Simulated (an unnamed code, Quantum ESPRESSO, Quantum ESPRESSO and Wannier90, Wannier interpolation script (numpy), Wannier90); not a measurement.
# Berry curvature and Hall response of Fe4N

How large a transverse current does the Berry curvature of Fe4N drive, and how does it follow the filling?

Calculated with Quantum ESPRESSO and Wannier90; PBE, plane waves, spinors with spin–orbit coupling; Wannier interpolation.

**1. Set-up**

The structure is cubic, space group Pm-3m (No. 221). Conventional cell: a = 3.674 Å, b = 3.674 Å, c = 3.674 Å, α = 90.00°, β = 90.00°, γ = 90.00°. Nearest to Fe lie 2 N at 1.84 Å. Fe has 12 Fe at 2.60 Å nearest. N has 6 Fe at 1.84 Å nearest. Farther neighbours and most contacts between anions are not listed.

The cell is taken from the Materials Project. The cell comes from a database of computed structures and need not be a phase that has been made.

**2. Self-consistent run**

Anomalous and spin Hall currents need spin–orbit coupling here, so the states are spinors from the start. The run fixes the density and the energy scale for the windows of the Wannier step. With the coupling on, the direction of the moments lowers the symmetry and decides which components may be finite.

Starting order: parallel moments, majority spin along (0.00, 0.00, 1.00).

File scf.in:

```
&control
  calculation = 'scf', prefix = 'w', outdir = './tmp', pseudo_dir = './pseudo'
/
&system
  ibrav = 0, nat = 5, ntyp = 2
  ecutwfc = 77
  occupations = 'smearing', smearing = 'fd', degauss = 0.003675
  nbnd = 115
  noncolin = .true., lspinorb = .true.
  starting_magnetization(1) = 0.262, angle1(1) = 0.0000, angle2(1) = 0.0000
/
&electrons
  conv_thr = 1e-09, mixing_beta = 0.4, mixing_mode = 'plain', electron_maxstep = 100
/
CELL_PARAMETERS angstrom
 3.67367300 0.00000000 0.00000000
 0.00000000 3.67367300 0.00000000
 0.00000000 0.00000000 3.67367300
ATOMIC_SPECIES
 Fe 1.0 Fe.upf
 N 1.0 N.upf
ATOMIC_POSITIONS crystal
 Fe 0.00000000 0.50000000 0.50000000
 Fe 0.50000000 0.50000000 0.00000000
 Fe 0.50000000 0.00000000 0.50000000
 Fe 0.00000000 0.00000000 0.00000000
 N 0.50000000 0.50000000 0.50000000
K_POINTS automatic
 6 6 6 0 0 0
```

Launch:

```
$ OMP_NUM_THREADS=1 mpirun -n 8 pw.x -nk 8 -in scf.in > scf.out
```

Output:

```text
[excerpt: banner, timings and solver notes left out]
Program PWSCF v.7.5 starts
     bravais-lattice index     =            0
     lattice parameter (alat)  =       6.9422  a.u.
     unit-cell volume          =     334.5785 (a.u.)^3
     number of atoms/cell      =            5
     number of atomic types    =            2
     number of electrons       =        69.00
     number of Kohn-Sham states=          115
     kinetic-energy cutoff     =      77.0000  Ry
     charge density cutoff     =     308.0000  Ry
     scf convergence threshold =      1.0E-09
     mixing beta               =       0.4000
     number of iterations used =            8  plain     mixing
     Exchange-correlation= PBE
                           (   1   4   3   4   0   0   0)
     Noncollinear calculation with spin-orbit
     celldm(1)=   6.942236  celldm(2)=   0.000000  celldm(3)=   0.000000
     celldm(4)=   0.000000  celldm(5)=   0.000000  celldm(6)=   0.000000
     crystal axes: (cart. coord. in units of alat)
               a(1) = (   1.000000   0.000000   0.000000 )
               a(2) = (   0.000000   1.000000   0.000000 )
               a(3) = (   0.000000   0.000000   1.000000 )
     reciprocal axes: (cart. coord. in units 2 pi/alat)
               b(1) = (  1.000000  0.000000  0.000000 )
               b(2) = (  0.000000  1.000000  0.000000 )
               b(3) = (  0.000000  0.000000  1.000000 )
     PseudoPot. # 1 for Fe read from file:
     ./pseudo/Fe.upf
     Pseudo is Norm-conserving + core correction, Zval = 16.0
     Generated using ONCVPSP code by D. R. Hamann
     PseudoPot. # 2 for N  read from file:
     ./pseudo/N.upf
     Pseudo is Norm-conserving + core correction, Zval =  5.0
     Generated using ONCVPSP code by D. R. Hamann
     atomic species   valence    mass     pseudopotential
     Fe               16.00     1.00000     Fe( 1.00)
     N                 5.00     1.00000     N ( 1.00)
     16 Sym. Ops., with inversion, found
   Cartesian axes
     site n.     atom                  positions (alat units)
         1        Fe     tau(   1) = (   0.0000000   0.5000000   0.5000000  )
         2        Fe     tau(   2) = (   0.5000000   0.5000000   0.0000000  )
         3        Fe     tau(   3) = (   0.5000000   0.0000000   0.5000000  )
         4        Fe     tau(   4) = (   0.0000000   0.0000000   0.0000000  )
         5        N      tau(   5) = (   0.5000000   0.5000000   0.5000000  )
     number of k points=    40  Fermi-Dirac smearing, width (Ry)=  0.0037
[... cut ...]
    27.2254  28.0298  28.5911  29.2211  29.4777  30.1683  32.6150  32.9793
    35.5051  35.8296  36.7331  36.9023  37.0214  37.2616  37.5179  37.7697
    37.9905  38.2585  38.2988  38.7357  38.9051  39.2105  40.3738  40.4146
    40.6745  40.7485  40.9159
          k =-0.5000-0.5000 0.3333 (  3808 PWs)   bands (ev):
   -69.5210 -69.1985 -69.1985 -69.1978 -66.8482 -66.8482 -66.8475 -66.3248
   -36.3300 -36.1882 -36.0988 -35.9775 -35.8445 -35.7797 -35.5238 -35.5138
   -35.1480 -34.8952 -34.8662 -34.7287 -33.4903 -33.3002 -33.0918 -33.0420
   -32.7399 -32.5498 -32.5228 -32.4887 -32.3439 -32.1691 -32.1673 -31.8100
     2.6119   2.7514   9.9276   9.9353  10.3711  10.5116  10.5146  10.9725
    14.1356  14.9683  14.9716  15.0139  15.3179  16.0072  16.1488  16.2103
    16.2172  16.3276  16.6836  16.6994  16.8619  17.0319  17.0325  17.1915
    17.6673  17.6897  17.7755  17.9837  17.9868  18.0178  18.0611  18.1480
    18.4271  18.4759  18.6293  18.7565  18.9099  18.9653  19.0025  19.2255
    20.4874  20.5008  20.5141  20.6800  20.9249  20.9996  21.1303  21.1937
    21.5725  22.0080  22.0319  22.9222  23.6641  23.7010  25.2211  26.6774
    27.6175  28.3798  29.2174  29.2332  30.1611  30.1779  31.7133  32.0125
    36.8334  36.8386  36.8962  36.9032  37.0244  37.0469  37.8235  38.4054
    38.6114  38.7447  39.0658  39.2431  39.9210  39.9855  40.2620  40.3189
    40.5670  40.6310  40.8372
     the Fermi energy is    19.1060 ev
!    total energy              =   -1023.31088673 Ry
     estimated scf accuracy    <          1.8E-10 Ry
     smearing contrib. (-TS)   =      -0.00330818 Ry
     internal energy E=F+TS    =   -1023.30757854 Ry
     The total energy is F=E-TS. E is the sum of the following terms:
     one-electron contribution =    -416.92501402 Ry
     hartree contribution      =     253.99248927 Ry
     xc contribution           =    -148.76159449 Ry
     ewald contribution        =    -711.61345931 Ry
     total magnetization       =    -0.00     0.00     9.30 Bohr mag/cell
     absolute magnetization    =     9.68 Bohr mag/cell
     convergence has been achieved in  18 iterations
     XML data file, charge density, pseudopotentials, collected wavefunctions
     Called by init_run:
     Called by electrons:
     Called by c_bands:
     Called by *egterg:
     Called by h_psi:
                                        0.00s GPU  (     289 calls)
     General routines
     Parallel routines
=------------------------------------------------------------------------------=
   JOB DONE.
=------------------------------------------------------------------------------=
=------------------------------------------------------------------------------=
   JOB DONE.
=------------------------------------------------------------------------------=
```

Run time: 2.5 min. Hardware: 8 MPI ranks of Arm Neoverse V1, shared host; 20 min of CPU time.

This step gave:

| Property | Result |
| --- | --- |
| Fermi energy | 19.11 eV |
| magnetization | 0, 0, 9.3 μB |
| absolute magnetization | 9.68 μB |

Spin moment in the sphere by atom:

```tsv
atom	x (μB)	y (μB)	z (μB)	size
Fe1	0.00	0.00	1.97	1.97
Fe2	0.00	0.00	1.97	1.97
Fe3	0.00	0.00	1.97	1.97
Fe4	0.00	0.00	2.67	2.67
N5	0.00	0.00	0.03	0.03
```

The run ends ferromagnetic, in the typed pattern.

**3. Reference path**

A path that lies mostly off the mesh serves as the test of the interpolation.

File bands.in:

```
&control
  calculation = 'bands', prefix = 'w', outdir = './tmp', pseudo_dir = './pseudo', verbosity = 'low'
/
&system
  ibrav = 0, nat = 5, ntyp = 2
  ecutwfc = 77
  occupations = 'smearing', smearing = 'fd', degauss = 0.003675
  nbnd = 115
  noncolin = .true., lspinorb = .true.
  starting_magnetization(1) = 0.262, angle1(1) = 0.0000, angle2(1) = 0.0000
/
&electrons
  conv_thr = 1e-09, mixing_beta = 0.4, mixing_mode = 'plain', electron_maxstep = 100, diago_full_acc = .true.
/
CELL_PARAMETERS angstrom
 3.67367300 0.00000000 0.00000000
 0.00000000 3.67367300 0.00000000
 0.00000000 0.00000000 3.67367300
ATOMIC_SPECIES
 Fe 1.0 Fe.upf
 N 1.0 N.upf
ATOMIC_POSITIONS crystal
 Fe 0.00000000 0.50000000 0.50000000
 Fe 0.50000000 0.50000000 0.00000000
 Fe 0.50000000 0.00000000 0.50000000
 Fe 0.00000000 0.00000000 0.00000000
 N 0.50000000 0.50000000 0.50000000
K_POINTS crystal_b
6
 0.00000000 0.00000000 0.00000000 10
 0.00000000 0.50000000 0.00000000 10
 0.50000000 0.50000000 0.00000000 10
 0.00000000 0.00000000 0.00000000 10
 0.50000000 0.50000000 0.50000000 10
 0.00000000 0.50000000 0.00000000 10
```

Launch:

```
$ OMP_NUM_THREADS=1 mpirun -n 8 pw.x -nk 8 -in bands.in > bands.out
```

Output:

```text
[excerpt: banner, timings and solver notes left out]
[banner, memory and clock lines left out]
     bravais-lattice index     =            0
     lattice parameter (alat)  =       6.9422  a.u.
     unit-cell volume          =     334.5785 (a.u.)^3
     number of atoms/cell      =            5
     number of atomic types    =            2
     number of electrons       =        69.00
     number of Kohn-Sham states=          115
     kinetic-energy cutoff     =      77.0000  Ry
     charge density cutoff     =     308.0000  Ry
     Exchange-correlation= PBE
[...]
18.4185  18.4336  18.4650  18.8815  19.2111  19.2274  19.2303  19.5279
    19.5308  19.9073  20.0863  20.5458  20.5478  20.7879  20.9542  21.3592
    21.9640  22.9227  23.3991  24.2840  25.9881  25.9882  26.9363  26.9365
    28.1844  28.4961  29.1619  29.3508  29.5945  29.5958  30.2451  30.2458
    32.6802  33.4789  33.5010  33.9341  36.0638  36.0639  36.6519  36.7150
    36.7173  37.3249  37.5282  38.1237  40.2128  40.6553  41.0321  41.1528
    41.5787  41.5805  42.0185
     XML data file, pseudopotentials, collected wavefunctions
                                        0.00s GPU  (     263 calls)
                                        0.00s GPU  (     263 calls)
```

Wall time 1.8 min (8 MPI ranks); 15 min of CPU time.

**4. States on the Wannier mesh**

This interface needs every point of a uniform mesh, without symmetry, and many empty states for the outer window.

File nscf.in:

```
&control
  calculation = 'nscf', prefix = 'w', outdir = './tmp', pseudo_dir = './pseudo', verbosity = 'low'
/
&system
  ibrav = 0, nat = 5, ntyp = 2
  ecutwfc = 77
  occupations = 'smearing', smearing = 'fd', degauss = 0.003675
  nbnd = 194
  noncolin = .true., lspinorb = .true.
  starting_magnetization(1) = 0.262, angle1(1) = 0.0000, angle2(1) = 0.0000
  nosym = .true., noinv = .true.
/
&electrons
  conv_thr = 1e-09, mixing_beta = 0.4, mixing_mode = 'plain', electron_maxstep = 100, diago_full_acc = .true.
/
CELL_PARAMETERS angstrom
 3.67367300 0.00000000 0.00000000
 0.00000000 3.67367300 0.00000000
 0.00000000 0.00000000 3.67367300
ATOMIC_SPECIES
 Fe 1.0 Fe.upf
 N 1.0 N.upf
ATOMIC_POSITIONS crystal
 Fe 0.00000000 0.50000000 0.50000000
 Fe 0.50000000 0.50000000 0.00000000
 Fe 0.50000000 0.00000000 0.50000000
 Fe 0.00000000 0.00000000 0.00000000
 N 0.50000000 0.50000000 0.50000000
K_POINTS crystal
64
 0.0000000000 0.0000000000 0.0000000000 0.01562500
 0.0000000000 0.0000000000 0.2500000000 0.01562500
 0.0000000000 0.0000000000 0.5000000000 0.01562500
 ... (the rest of the uniform mesh)
```

Launch:

```
$ OMP_NUM_THREADS=1 mpirun -n 8 pw.x -nk 8 -in nscf.in > nscf.out
```

Output:

```text
[excerpt: banner, timings and solver notes left out]
[banner, memory and clock lines left out]
     bravais-lattice index     =            0
     lattice parameter (alat)  =       6.9422  a.u.
     unit-cell volume          =     334.5785 (a.u.)^3
     number of atoms/cell      =            5
     number of atomic types    =            2
     number of electrons       =        69.00
     number of Kohn-Sham states=          194
     kinetic-energy cutoff     =      77.0000  Ry
     charge density cutoff     =     308.0000  Ry
[...]
61.5411  62.0678  63.6346  63.6640  64.1317  64.1626  64.8475  65.3803
    65.5138  65.6766  65.7185  65.8974  66.3918  66.4023  66.4161  66.4325
    66.8544  66.8800  69.4362  69.7869  69.9699  69.9779  70.4129  70.4193
    71.0773  71.0927  71.4264  71.5482  71.9082  71.9199  71.9327  72.4326
    72.8665  72.8714
     the Fermi energy is    19.0966 ev
     (compare with:    19.1060 eV, computed in scf)
     XML data file, pseudopotentials, collected wavefunctions
                                        0.00s GPU  (     403 calls)
                                        0.00s GPU  (     403 calls)
```

The job ended after 4.8 min (8 MPI ranks).

**5. Overlaps, projections and spin matrices**

Overlaps between neighbouring points give spreads and the position operator; the spin matrices serve the spin current.

File pw2wan.in:

```
&inputpp
  outdir = './tmp', prefix = 'w', seedname = 'w'
  write_mmn = .true., write_amn = .true., write_spn = .true., spn_formatted = .true.
/
```

Launch:

```
$ OMP_NUM_THREADS=1 mpirun -n 8 pw2wannier90.x -in pw2wan.in > pw2wannier90.out
```

Output:

```text
[excerpt: banner, timings and solver notes left out]
[banner, memory and clock lines left out]
     Reading nscf_save data
     ./tmp/w.save/
     IMPORTANT: XC functional enforced from input :
     Exchange-correlation= PBE
                           (   1   4   3   4   0   0   0)
     Any further DFT definition will be discarded
     Please, verify this is what you really want
     Reading collected, re-writing distributed wavefunctions
      Spin CASE ( non-collinear )
  Wannier mode is: standalone
  -----------------
  *** Reading nnkp
  -----------------
[...]
0.000000    0.500000    0.500000  1  1  1    1.000000
[... cut ...]
  *** Compute  A projections
  Number of local k points =       64
  AMN calculated
  ---------------
  *** Compute  M
  ---------------
  Number of local k points =       64
  MMN calculated
  ------------------
  *** Compute  Spin
  ------------------
  Number of local k points =       64
  SPIN calculated
  *** Orbital terms are not computed
  *** SHC terms are not computed
  ----------------
  *** Write bands
  ----------------
  *** Plot info is not printed
  *** Parity info is not printed
  ------------
  *** Stop pp
  ------------
     Internal routines:
     Internal routines:
```

Elapsed: 53 s, on 8 MPI ranks.

**6. Wannier90**

Wannier90 first disentangles the subspace, then fixes the gauge.

File w.win:

```
num_wann = 80
num_bands = 162
exclude_bands = 1-32
dis_win_max = 71.98
dis_froz_max = 22.11
dis_num_iter = 200
dis_conv_tol = 1e-7
dis_mix_ratio = 0.8
num_iter = 200
conv_tol = 1e-6
conv_window = 4
num_print_cycles = 50
guiding_centres = true
spinors = true
spn_formatted = true
write_u_matrices = true
begin projections
f=0.000000,0.500000,0.500000:s;p;d
f=0.500000,0.500000,0.000000:s;p;d
f=0.500000,0.000000,0.500000:s;p;d
f=0.000000,0.000000,0.000000:s;p;d
f=0.500000,0.500000,0.500000:s;p
end projections
begin unit_cell_cart
ang
 3.67367300 0.00000000 0.00000000
 0.00000000 3.67367300 0.00000000
 0.00000000 0.00000000 3.67367300
end unit_cell_cart
begin atoms_frac
Fe 0.00000000 0.50000000 0.50000000
Fe 0.50000000 0.50000000 0.00000000
Fe 0.50000000 0.00000000 0.50000000
Fe 0.00000000 0.00000000 0.00000000
N 0.50000000 0.50000000 0.50000000
end atoms_frac
mp_grid = 4 4 4
begin kpoints
 0.0000000000 0.0000000000 0.0000000000
 0.0000000000 0.0000000000 0.2500000000
 0.0000000000 0.0000000000 0.5000000000
 ... (the rest of the uniform mesh)
end kpoints
```

Launch:

```
$ OMP_NUM_THREADS=1 mpirun -n 8 wannier90.x w > wannier90.out
```

Output:

```text
[excerpt: banners, tables of k-points and intermediate centres left out]
                                    SYSTEM
                                    ------
                              Lattice Vectors (Ang)
                    a_1     3.673673   0.000000   0.000000
                    a_2     0.000000   3.673673   0.000000
                    a_3     0.000000   0.000000   3.673673
                   Unit Cell Volume:      49.57943  (Ang^3)
                        Reciprocal-Space Vectors (Ang^-1)
                    b_1     1.710328   0.000000   0.000000
                    b_2     0.000000   1.710328   0.000000
                    b_3     0.000000   0.000000   1.710328
 *----------------------------------------------------------------------------*
 |   Site       Fractional Coordinate          Cartesian Coordinate (Ang)     |
 +----------------------------------------------------------------------------+
 | fe   1   0.00000   0.50000   0.50000   |    0.00000   1.83684   1.83684    |
 | fe   2   0.50000   0.50000   0.00000   |    1.83684   1.83684   0.00000    |
 | fe   3   0.50000   0.00000   0.50000   |    1.83684   0.00000   1.83684    |
 | fe   4   0.00000   0.00000   0.00000   |    0.00000   0.00000   0.00000    |
 | n    1   0.50000   0.50000   0.50000   |    1.83684   1.83684   1.83684    |
 *----------------------------------------------------------------------------*
                                ------------
                                K-POINT GRID
                                ------------
             Grid size =  4 x  4 x  4      Total points =   64
 *---------------------------------- MAIN ------------------------------------*
[... cut ...]
  WF centre and spread   48  (  1.840355,  0.001006,  1.799253 )     0.53453090
  WF centre and spread   49  (  1.843522, -0.145436,  1.688442 )     0.60099789
  WF centre and spread   50  (  1.836654,  0.023426,  1.812417 )     0.53358589
  WF centre and spread   51  (  2.045065,  0.016931,  1.836891 )     0.60973902
  WF centre and spread   52  (  1.837839, -0.400954,  1.868012 )     0.74352343
  WF centre and spread   53  (  1.705949, -0.051789,  1.847264 )     0.56160325
  WF centre and spread   54  (  1.839253,  0.070357,  1.839764 )     0.55030171
  WF centre and spread   55  ( -0.554955, -0.062991,  0.069984 )     0.74987886
  WF centre and spread   56  (  0.548569, -0.229624, -0.086344 )     0.78907882
  WF centre and spread   57  ( -0.048447, -0.027891, -0.587791 )     0.77097940
  WF centre and spread   58  (  0.062478, -0.050597,  0.615600 )     0.77375803
  WF centre and spread   59  (  0.576990, -0.023158,  0.015330 )     0.75370314
  WF centre and spread   60  ( -0.616450, -0.086508, -0.007211 )     0.76747084
  WF centre and spread   61  ( -0.025104,  0.590349,  0.008283 )     0.76977601
  WF centre and spread   62  (  0.091414,  0.622060, -0.009237 )     0.79704007
  WF centre and spread   63  (  0.018695,  0.007380,  0.538616 )     0.73696709
  WF centre and spread   64  ( -0.023476,  0.016188, -0.577234 )     0.75292711
  WF centre and spread   65  (  0.014860,  0.000073, -0.047672 )     0.48057078
  WF centre and spread   66  ( -0.018672, -0.000277,  0.049476 )     0.53932204
  WF centre and spread   67  ( -0.000340,  0.012427, -0.018025 )     0.47004004
  WF centre and spread   68  (  0.001205,  0.020542,  0.036014 )     0.53506711
  WF centre and spread   69  (  0.016884, -0.539032,  0.019125 )     0.73813334
  WF centre and spread   70  (  0.000923, -0.394672, -0.013516 )     0.73298777
  WF centre and spread   71  (  0.002433,  0.044539,  0.000843 )     0.47841499
  WF centre and spread   72  ( -0.049321,  0.108854, -0.006602 )     0.58757992
  WF centre and spread   73  (  1.811465,  2.035996,  1.819015 )     0.43006361
  WF centre and spread   74  (  1.821092,  1.875890,  1.997060 )     0.42516105
  WF centre and spread   75  (  1.836837,  1.836938,  1.855610 )     0.47229502
  WF centre and spread   76  (  1.836327,  1.838058,  1.674656 )     0.42423799
  WF centre and spread   77  (  1.863691,  1.837011,  1.836807 )     0.47164861
  WF centre and spread   78  (  1.852969,  1.836849,  1.836913 )     0.44910569
  WF centre and spread   79  (  1.835529,  1.635603,  1.835911 )     0.43202136
  WF centre and spread   80  (  1.836808,  1.796166,  1.837144 )     0.44816555
  Sum of centres and spreads ( 80.792970, 80.824449, 80.808327 )    53.55818658
         Spreads (Ang^2)       Omega I      =    41.092128404
        ================       Omega D      =     0.001990491
                               Omega OD     =    12.464067685
    Final Spread (Ang^2)       Omega Total  =    53.558186580
 Writing checkpoint file w.chk... done
 *---------------------------------------------------------------------------*
 |                               PLOTTING                                    |
 *---------------------------------------------------------------------------*
 *===========================================================================*
 *===========================================================================*
 All done: wannier90 exiting
```

Hardware: 8 MPI ranks.

Read from the output:

| Item | Value |
| --- | --- |
| gauge-invariant spread | 41.09 Å² |
| diagonal spread | 0.001990 Å² |
| off-diagonal spread | 12.46 Å² |
| total spread | 53.56 Å² |

(Part 1 of 3 ends here.)

[Logs and program files are shortened in this print: banners, set-up blocks, solver, clock and traceback lines can be left out without a mark of their own.]

[Logs are printed without paths, hosts, clocks, repeated set-up lines and the standing remarks that a program may print on its own settings, such as how far it seeks lower states.]

[Hosts, paths, dates, database ids (printed as entryN), source tags and the programs' standing remarks are cut or masked in the printed files.]

[Where a cell is said to come from a database of computed structures, the database is the Materials Project.]

[Lattice constants of own cells that a recipe calls measured were typed without a cited source.]
